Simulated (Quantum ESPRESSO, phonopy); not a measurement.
## KF: highest at Gamma without the LO-TO term against volume, fitted and tested on a withheld row

System: KF, 1 K and 1 F in the cell, space group Fm-3m. From the study “KF (Fm-3m): phonons against volume”.

Method: DFT PBE, scalar-relativistic, plane waves, GBRV ultrasoft pseudopotentials (Quantum ESPRESSO 7.5). Settings shared by all rows: cutoff 45 Ry. The q-mesh is coarse, and the expansion can converge slowly with it. The printed pressures lie 0.27 GPa below −dE/dV of the same runs on average, in a series that spans 2.3 GPa: energy and stress disagree, as they do when the basis is incomplete, so the pressures are not converged.

Results; the value marked ? is withheld:

| volume (Å³/atom) | highest at Gamma without the LO-TO term (cm⁻¹) |
| --- | --- |
| 19.07 | 184.09 |
| 19.365 | 177.24 |
| 19.66 | 170.53 |
| 19.955 | 163.87 |
| 20.25 | 157.38 |
| 20.643 | ? |

What highest at Gamma without the LO-TO term should the row at volume = 20.643 Å³/atom hold? Fit a suitable law to the other rows.

**Law.** A mode with a constant Grüneisen parameter γ obeys ln ω = const − γ ln V, a straight line in u = ln(V/19.955). In symbols, ln ω = c0 + c1 u, with highest at Gamma without the LO-TO term in cm⁻¹.

**Fit.** Least squares on 5 rows: the means are -0.0151188 for u and 5.13792 for ln ω; the sums about the means are Sxx = 0.00225282 and Sxy = -0.00587975. So c1 = Sxy/Sxx = -2.61 and c0 = 5.13792 − c1 × (-0.0151188) = 5.09846.

| volume (Å³/atom) | u | ln ω | computed | fit | computed − fit |
| --- | --- | --- | --- | --- | --- |
| 19.07 | -0.045363 | 5.2154 | 184.09 | 184.354 | -0.264 |
| 19.365 | -0.030012 | 5.1775 | 177.24 | 177.114 | 0.126 |
| 19.66 | -0.014894 | 5.1389 | 170.53 | 170.261 | 0.269 |
| 19.955 | 0 | 5.0991 | 163.87 | 163.770 | 0.100 |
| 20.25 | 0.014675 | 5.0587 | 157.38 | 157.615 | -0.235 |

The slope gives γ = −c1 = 2.61: the frequency falls as the cell expands.

**Prediction.** At volume = 20.643 Å³/atom, u = 0.033897, the fit gives ln ω = 5.0100, so the law predicts 149.903 cm⁻¹. The computed value is 149.01 cm⁻¹, 0.893 below the prediction (0.6 % of it). The row lies beyond the fitted rows, so this is an extrapolation.

So the prediction fails: the law follows the fitted rows but not this one.

Measured cost of this study's runs, whether or not they are used above (PBE, KF, cutoff 45 Ry), on shared hosts:

| program | run | atoms | k-mesh | supercell | hardware | runs | wall time |
| --- | --- | --- | --- | --- | --- | --- | --- |
| Quantum ESPRESSO's pw.x | SCF | 2 | 6×6×6 | – | 4 MPI ranks of Intel Xeon Platinum 8175M at 2.50GHz (Skylake/Cascade Lake) | 1 | 3.9 s |
| Quantum ESPRESSO's pw.x | cell relaxation | 2 | 8×8×8 | – | 4 MPI ranks of Intel Xeon Platinum 8175M at 2.50GHz (Skylake/Cascade Lake) | 1 | 23 s |
| Quantum ESPRESSO's pw.x | SCF | 2 | 8×8×8 | – | 4 MPI ranks of Intel Xeon Platinum 8175M at 2.50GHz (Skylake/Cascade Lake) | 6 | 5.8 to 6.7 s each |
| Quantum ESPRESSO's ph.x | phonons by linear response | 2 | 8×8×8 | – | 4 MPI ranks of Intel Xeon Platinum 8175M at 2.50GHz (Skylake/Cascade Lake) | 6 | 46 to 50 s each |
| Quantum ESPRESSO's pw.x | SCF | 16 in the unit cell | 3×3×3 | 2×2×2 | 2 MPI ranks of Intel Xeon Platinum 8175M at 2.50GHz (Skylake/Cascade Lake) | 7 | 2.5 to 2.8 min each |

Each time is that of one step. Some steps read the files of earlier runs, which need not all be listed here.

[Hosts, paths, dates, database ids (printed as entryN), source tags and the programs' standing remarks are cut or masked in the printed files.]

[A step with changed settings may run another functional than the one named; its input shows which.]
